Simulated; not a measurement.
# Magnetic state of CuH4Cl2O2 (Eriochalcite) from several starts

Wanted: the moments of CuH4Cl2O2 (Eriochalcite) and the energy of each order that was tried.

Main program and level: unnamed code; PBEsol with U = 6 eV on Cu d; plane-wave spin-polarised DFT, collinear, default PAW files, self-consistent single point.

### 1. The starting structure

The structure is orthorhombic, space group Pmna (No. 53). Conventional cell: a = 8.056 Å, b = 3.728 Å, c = 7.395 Å, α = 90.00°, β = 90.00°, γ = 90.00°. Nearest to Cu lie 2 O at 1.93 Å and 4 Cl at 2.27 to 2.91 Å and 4 H at 2.59 Å. H has 1 O at 0.95 Å nearest. Cl has 4 H at 2.24 to 2.89 Å and 2 Cu at 2.27 to 2.91 Å nearest. O has 2 H at 0.95 Å and 1 Cu at 1.93 Å nearest. Farther neighbours and most contacts between anions are not listed.

### 2. Run 1 (ferro ++)

The first start has every moment pointing the same way.

File input.yaml:

```yaml
crystal:
  lattice:
    - [8.056, 0.0, 0.0]
    - [0.0, 3.728, 0.0]
    - [0.0, 0.0, 7.395]
  atoms:
    - { symbol: Cu, position: [0.0, 0.0, 0.0], spin: 1.0 }
    - { symbol: Cu, position: [0.5, 0.0, 0.5], spin: 1.0 }
    - { symbol: H, position: [0.3065, 0.1295, 0.0822] }
    - { symbol: H, position: [0.1935, 0.1295, 0.4178] }
    - { symbol: H, position: [0.1935, 0.8705, 0.5822] }
    - { symbol: H, position: [0.3065, 0.8705, 0.9178] }
    - { symbol: H, position: [0.6935, 0.8705, 0.9178] }
    - { symbol: H, position: [0.8065, 0.8705, 0.5822] }
    - { symbol: H, position: [0.8065, 0.1295, 0.4178] }
    - { symbol: H, position: [0.6935, 0.1295, 0.0822] }
    - { symbol: Cl, position: [0.0, 0.3804, 0.2402] }
    - { symbol: Cl, position: [0.5, 0.3804, 0.2598] }
    - { symbol: Cl, position: [0.5, 0.6196, 0.7402] }
    - { symbol: Cl, position: [0.0, 0.6196, 0.7598] }
    - { symbol: O, position: [0.239, 0.0, 0.0] }
    - { symbol: O, position: [0.261, 0.0, 0.5] }
    - { symbol: O, position: [0.761, 0.0, 0.0] }
    - { symbol: O, position: [0.739, 0.0, 0.5] }
magnetization:
  spin_polarized: true
kpoints:
  mp_grid: { grid: [4, 8, 4] }
hamiltonian:
  xc: pbesol
  hubbard:
    sites: [{ species: Cu, l: d, u_eff: 6.0 }]
    projectors: ortho-atomic
scf:
  occupations: { method: fermi_dirac, width: 0.05 }
checkpoint:
  write: ground.run
  compress: false
  write_wavefunctions: false
  write_every: 100000
```

The run is started by

```
$ dft run input.yaml --threads 32 --pin off --max-ram 92160MiB --backend cuda --events-out ev --progress --plain --runs-dir out --max-vram 78GiB
```

Numbers of over 12 decimals in the logs are rounded to 6 here.

The log of the run:

```text
Engine: dft, aarch64-unknown-linux-gnu
Pseudopotentials: kind: paw
Pseudopotential: Cu, paw, valence charge 19, recommended cutoff 420 eV (normal), Cu.paw
Pseudopotential: H, paw, valence charge 1, recommended cutoff 420 eV (normal), H.paw
Pseudopotential: Cl, paw, valence charge 7, recommended cutoff 420 eV (normal), Cl.paw
Pseudopotential: O, paw, valence charge 6, recommended cutoff 420 eV (normal), O.paw
Functional definition: PBEsol
  exchange = pbesol_x
  correlation = pbesol_c
concurrent solve slots: 30 of 32 are kept, ahead of what memory takes: no pass of the eigensolver takes more rounds on 30
device memory: the entry about to start is reckoned to put 16.7 GiB on a device that reports 182.5 GiB free (of which the cap on the GPU budget leaves the run 78.0 GiB)
GPU FFT provider: cuFFT
GPU libraries: cuBLAS 13.8.1, cuFFT 12.4.0, cuSOLVER 12.3.2
GPU matrix products: emulated (plane waves: as basis.precision tells), large ones in fixed point in workspaces of 1.00 GiB
Crystal: 18 atoms, lattice volume = 222.092 Å³
Basis set: ecut = 420 eV, 4331 PW (Γ)
Bands: 68, of which v1, the nominal top of the filled ones, is band 49 counted from 1 (48 counted from 0)
Symmetry: 8 space group operations
Space group: Pmna (ITA 53), of the structure as read, at distance tolerance 6.1e-5 Å
Magnetic group: BNS 53.321 (UNI 419), of the structure as read, at distance tolerance 6.1e-5 Å
k-points: 45 of 128
Non-local potential: Cu, projectors of the file, l = 0: 3, l = 1: 2, l = 2: 3, l = 3: 1
Non-local potential: H, projectors of the file, l = 0: 2, l = 1: 1
Non-local potential: Cl, projectors of the file, l = 0: 2, l = 1: 2, l = 2: 2
Non-local potential: O, projectors of the file, l = 0: 2, l = 1: 2, l = 2: 1
PAW form: soft (Blöchl's): semilocal exchange-correlation on the pseudo side does not see the compensation charge
PAW frozen core: Cu, regenerated for the run's functional, and the local potential with it (the file was generated under x = pbe(κ = 0.804, μ = 0.219515), c = pbe(β = 0.066725))
PAW frozen core: Cl, regenerated for the run's functional, and the local potential with it (the file was generated under x = pbe(κ = 0.804, μ = 0.219515), c = pbe(β = 0.066725))
PAW frozen core: O, regenerated for the run's functional, and the local potential with it (the file was generated under x = pbe(κ = 0.804, μ = 0.219515), c = pbe(β = 0.066725))
PAW one-centre angular grid: Cu, 590 points (default); XC on 64 Gauss nodes
PAW one-centre angular grid: H, 110 points (default); XC on 64 Gauss nodes
PAW one-centre angular grid: Cl, 110 points (default); XC on 64 Gauss nodes
PAW one-centre angular grid: O, 110 points (default); XC on 64 Gauss nodes
Initial density: superposition of atomic densities (chi_scale 0.1, normalization cell, long waves kept (reshape's long-wave potential 0.15 eV rms))
Starting moments: Σ|m| = 2 μB on 2 of 18 sites
Initial wavefunctions: pseudopotential atomic-orbital guess
GPU buffer pool allocated for 67500 grid points (all kernels)
GPU transforms: local potential and band sums: pruned to the plane-wave sphere, on 54×25×50
Functional: x = pbesol(κ = 0.804, μ = 0.123457), c = pbesol(β = 0.046)
SCF iter   1: F=—  HF=-19804.391004 eV  |F-HF|=—  |Δ(HF+E_count)|=         —  Δρ=1.18e-1 (↑3.98e-2 ↓1.18e-1)  dr2=5.18e1  dr2_m=4.26e0  M=0.208 μB ∫|m|=0.232 μB  β_m=0.30  ethr=3.10e-3  ⟨swp⟩=6.2  Hψ=26851  notcnv=0  defer=334
preconditioner: auto → Kerker (q_TF=auto, 2.381 Å⁻¹)  [metal: Δε(μ)=0.002 eV  Ē_g=16.609 eV  σ=0.050 eV  W_gap=0.01  n_scr=48 (ndim 8)  ℏωp=22.6 eV  f_vac=0.031  D(μ)=18.03/eV (n_scr^D=208)]
spin=Collinear: Kerker preconditioning applied to the charge; magnetization (m = ρ↑ − ρ↓) channel mixes plain (no charge-response kernel on spin).
SCF iter   2: F=—  HF=-19794.686889 eV  |F-HF|=—  |Δ(HF+E_count)|=    9.70e0  Δρ=5.60e-2 (↑2.28e-2 ↓5.60e-2)  dr2=1.54e1  dr2_m=1.66e0  M=0.636 μB ∫|m|=0.658 μB  β_m=0.30  ethr=3.10e-3  ⟨swp⟩=3.0  Hψ=13863  notcnv=0  defer=1003
SCF iter   3: F=—  HF=-19791.896894 eV  |F-HF|=—  |Δ(HF+E_count)|=    2.79e0  Δρ=2.20e-2 (↑2.20e-2 ↓1.98e-2)  dr2=3.45e0  dr2_m=2.40e-1  M=1.544 μB ∫|m|=1.584 μB  β_m=0.30  ethr=3.10e-3  ⟨swp⟩=3.0  Hψ=10745  notcnv=0  defer=1012
SCF iter   4: F=—  HF=-19791.882512 eV  |F-HF|=—  |Δ(HF+E_count)|=   1.44e-2  Δρ=1.64e-2 (↑8.77e-3 ↓1.64e-2)  dr2=2.02e0  dr2_m=1.27e-1  M=1.740 μB ∫|m|=1.783 μB  β_m=0.30  ethr=3.10e-3  ⟨swp⟩=2.0  Hψ=12210  notcnv=0  defer=1026
SCF iter   5: F=—  HF=-19792.131786 eV  |F-HF|=—  |Δ(HF+E_count)|=   2.49e-1  Δρ=3.15e-2 (↑1.21e-2 ↓3.15e-2)  dr2=2.56e0  dr2_m=3.51e-1  M=1.998 μB ∫|m|=2.075 μB  β_m=1.00  ethr=2.06e-3  ⟨swp⟩=4.2  Hψ=11748  notcnv=0  defer=1026
SCF iter   6: F=—  HF=-19792.209058 eV  |F-HF|=—  |Δ(HF+E_count)|=   7.73e-2  Δρ=1.65e-2 (↑1.33e-2 ↓1.65e-2)  dr2=1.55e0  dr2_m=6.47e-3  M=2.000 μB ∫|m|=2.122 μB  β_m=1.00  ethr=2.06e-3  ⟨swp⟩=1.8  Hψ=7384  notcnv=0  defer=1044
SCF iter   7: F=—  HF=-19792.102002 eV  |F-HF|=—  |Δ(HF+E_count)|=   1.07e-1  Δρ=1.11e-2 (↑3.13e-3 ↓1.11e-2)  dr2=2.51e-1  dr2_m=4.82e-2  M=2.000 μB ∫|m|=2.117 μB  β_m=0.30  ethr=1.58e-3  ⟨swp⟩=2.7  Hψ=8392  notcnv=0  defer=1054
Mixer restart at iter 7: flushing history
spin-set hold released at iteration 7 (site moments contracting): the magnetisation degrees of freedom join the quasi-Newton model from the next iteration; the mixer history was flushed
SCF iter   8: F=—  HF=-19792.181740 eV  |F-HF|=—  |Δ(HF+E_count)|=   7.97e-2  Δρ=1.88e-3 (↑1.80e-3 ↓1.88e-3)  dr2=4.05e-2  dr2_m=1.35e-3  M=2.000 μB ∫|m|=2.130 μB  β_m=0.41  ethr=2.56e-4  ⟨swp⟩=2.0  Hψ=10073  notcnv=0  defer=1054
SCF iter   9: F=—  HF=-19792.274906 eV  |F-HF|=—  |Δ(HF+E_count)|=   9.32e-2  Δρ=1.57e-3 (↑1.57e-3 ↓1.49e-3)  dr2=2.60e-2  dr2_m=1.01e-3  M=2.000 μB ∫|m|=2.136 μB  β_m=0.47  ethr=4.13e-5  ⟨swp⟩=2.0  Hψ=8072  notcnv=0  defer=1054
SCF iter  10: F=—  HF=-19792.369971 eV  |F-HF|=—  |Δ(HF+E_count)|=   9.51e-2  Δρ=4.34e-3 (↑7.14e-4 ↓4.34e-3)  dr2=4.61e-2  dr2_m=8.65e-3  M=2.000 μB ∫|m|=2.144 μB  β_m=0.81  ethr=2.65e-5  ⟨swp⟩=2.1  Hψ=8517  notcnv=0  defer=1054
SCF iter  11: F=—  HF=-19792.389500 eV  |F-HF|=—  |Δ(HF+E_count)|=   1.95e-2  Δρ=6.16e-4 (↑5.65e-4 ↓6.16e-4)  dr2=3.60e-3  dr2_m=2.52e-5  M=2.000 μB ∫|m|=2.141 μB  β_m=0.79  ethr=2.65e-5  ⟨swp⟩=2.2  Hψ=11317  notcnv=0  defer=1058
SCF iter  12: F=—  HF=-19792.389346 eV  |F-HF|=—  |Δ(HF+E_count)|=   1.54e-4  Δρ=3.87e-4 (↑2.18e-4 ↓3.87e-4)  dr2=5.51e-4  dr2_m=5.25e-5  M=2.000 μB ∫|m|=2.140 μB  β_m=0.89  ethr=3.67e-6  ⟨swp⟩=2.0  Hψ=8193  notcnv=0  defer=1058
SCF iter  13: F=—  HF=-19792.389889 eV  |F-HF|=—  |Δ(HF+E_count)|=   5.43e-4  Δρ=4.34e-4 (↑1.21e-4 ↓4.34e-4)  dr2=5.51e-4  dr2_m=6.49e-5  M=2.000 μB ∫|m|=2.139 μB  β_m=0.95  ethr=5.62e-7  ⟨swp⟩=2.0  Hψ=8292  notcnv=0  defer=1058
SCF iter  14: F=—  HF=-19792.390006 eV  |F-HF|=—  |Δ(HF+E_count)|=   1.17e-4  Δρ=4.85e-5 (↑4.54e-5 ↓4.85e-5)  dr2=6.46e-5  dr2_m=2.03e-7  M=2.000 μB ∫|m|=2.140 μB  β_m=0.97  ethr=5.62e-7  ⟨swp⟩=2.0  Hψ=7393  notcnv=0  defer=1058
SCF iter  15: F=—  HF=-19792.389983 eV  |F-HF|=—  |Δ(HF+E_count)|=   2.29e-5  Δρ=3.45e-5 (↑1.98e-5 ↓3.45e-5)  dr2=1.07e-5  dr2_m=3.27e-7  M=2.000 μB ∫|m|=2.140 μB  β_m=0.99  ethr=6.59e-8  ⟨swp⟩=2.0  Hψ=8047  notcnv=0  defer=1058
SCF iter  16: F=—  HF=-19792.389985 eV  |F-HF|=—  |Δ(HF+E_count)|=   2.41e-6  Δρ=2.05e-5 (↑6.77e-6 ↓2.05e-5)  dr2=1.88e-6  dr2_m=1.27e-7  M=2.000 μB ∫|m|=2.140 μB  β_m=0.99  ethr=1.09e-8  ⟨swp⟩=2.1  Hψ=7734  notcnv=0  defer=1058
SCF iter  17: F=-19792.389986 eV  HF=-19792.389986 eV  |F-HF|=6.52e-9  |Δ(HF+E_count)|=   9.24e-8  Δρ=2.53e-6 (↑1.93e-6 ↓2.53e-6)  dr2=6.03e-8  dr2_m=1.50e-9  M=2.000 μB ∫|m|=2.140 μB  ethr=1.02e-10  ⟨swp⟩=2.0  Hψ=17292  notcnv=0
SCF 1 converged in 17 iterations: F = -19792.389986 eV  dr2 = 6.03e-8
  greatest PAW one-centre occupation: 1.000 electrons in one spin orbital (limit 2), on the Cu atom at site 1 (counted from 0), in its partial waves of l = 0
SCF converged after 17 iterations
Magnetization: 2.0000 μB (50.0000 up, 48.0000 down)
Absolute magnetization: 2.1123 μB (∫|ρ↑−ρ↓|, with the PAW one-centre terms)
Spin contamination: 0.0021 ħ² per cell (⟨S²⟩ above its minimum at these occupations)
Per-site moments (μB) at R_I (Å): [(0.636083, 0.794221), (0.636083, 0.794221), (0.00131477, 0.390956), (0.00131477, 0.390956), (0.00131477, 0.390956), (0.00131477, 0.390956), (0.00131477, 0.390956), (0.00131477, 0.390956), (0.00131477, 0.390956), (0.00131477, 0.390956), (0.087661, 0.925118), (0.087661, 0.925118), (0.087661, 0.925118), (0.087661, 0.925118), (0.023128, 0.390956), (0.023128, 0.390956), (0.023128, 0.390956), (0.023128, 0.390956)]
Free energy (F): -19792.389986 eV
Harris-Foulkes:  -19792.389986 eV  (|F-HF|=6.52e-9)
Internal energy: -19792.389985 eV  (E = F + TS)
E sigma→0 (E₀):  -19792.389985 eV
Entropy (-TS):   -0.000000 eV (-0.000 meV/atom)
Fermi energy:    2.429742 eV
--- Per-component energies (eV) ---
  E_band       = -1603.320974
  E_kinetic    = 2048.912346
  E_local      = -16918.306214  (includes V_loc(G=0)·N_el)
  E_nonlocal   = 1110.038734
  E_hartree    = 7206.545923
  E_xc         = -954.801889
  E_vxc        = -1169.819482  (∫ρ·V_xc dr)
  E_hubbard    = 1.674301  (on-site DFT+U / exact-exchange correction)
  E_vhub       = -52.870427  (the Hubbard potential's part of the band-sum identity)
  E_paw        = -6435.235076  (= ΣΔE_a)
  E_vpaw       = -1034.388132  (= ΣTr[D̂ρ^β])
  E_aug_tail   = 0.001647  (compensation charges beyond the density's cutoff)
  E_ewald      = -5852.087042
  E_core_change = 0.867284  (= ΣΔE_core)
  E_smearing   = -0.000000  (= −TS)
  E_closure    = -0.000000  (closes the sum)
  Σ components = -19792.389986   (vs F -19792.389986, Δ=0.00e0)
Occupation matrices written to <dir>
```

Wall time 2.7 s (1 × NVIDIA GB200 with 32 threads of Arm Neoverse V2, shared host); peak memory 1.2 GiB.

In the SCF lines HF is the Harris–Foulkes energy and dr2 the Hartree energy of the density residual, in eV; the loop may stop once dr2 is under the threshold and the program's other checks hold. Hψ counts applications of the Hamiltonian.

Site moment by atom:

| atom | site moment (μB) |
| --- | --- |
| Cu1 | 0.636 |
| Cu2 | 0.636 |
| H3 | 0.001 |
| H4 | 0.001 |
| H5 | 0.001 |
| H6 | 0.001 |
| H7 | 0.001 |
| H8 | 0.001 |
| H9 | 0.001 |
| H10 | 0.001 |
| Cl11 | 0.088 |
| Cl12 | 0.088 |
| Cl13 | 0.088 |
| Cl14 | 0.088 |
| O15 | 0.023 |
| O16 | 0.023 |
| O17 | 0.023 |
| O18 | 0.023 |

The run ends ferromagnetic, with moments up to 0.636 μB.

(Continued in part 2 of 4.)

[Logs and program files are shortened in this print: banners, set-up blocks, solver, clock and traceback lines can be left out without a mark of their own.]

[Logs are printed without paths, hosts, clocks, repeated set-up lines and the standing remarks that a program may print on its own settings, such as how far it seeks lower states.]

[Hosts, paths, dates, database ids (printed as entryN), source tags and the programs' standing remarks are cut or masked in the printed files.]

[Where a cell is said to come from a database of computed structures, the database is the Materials Project.]
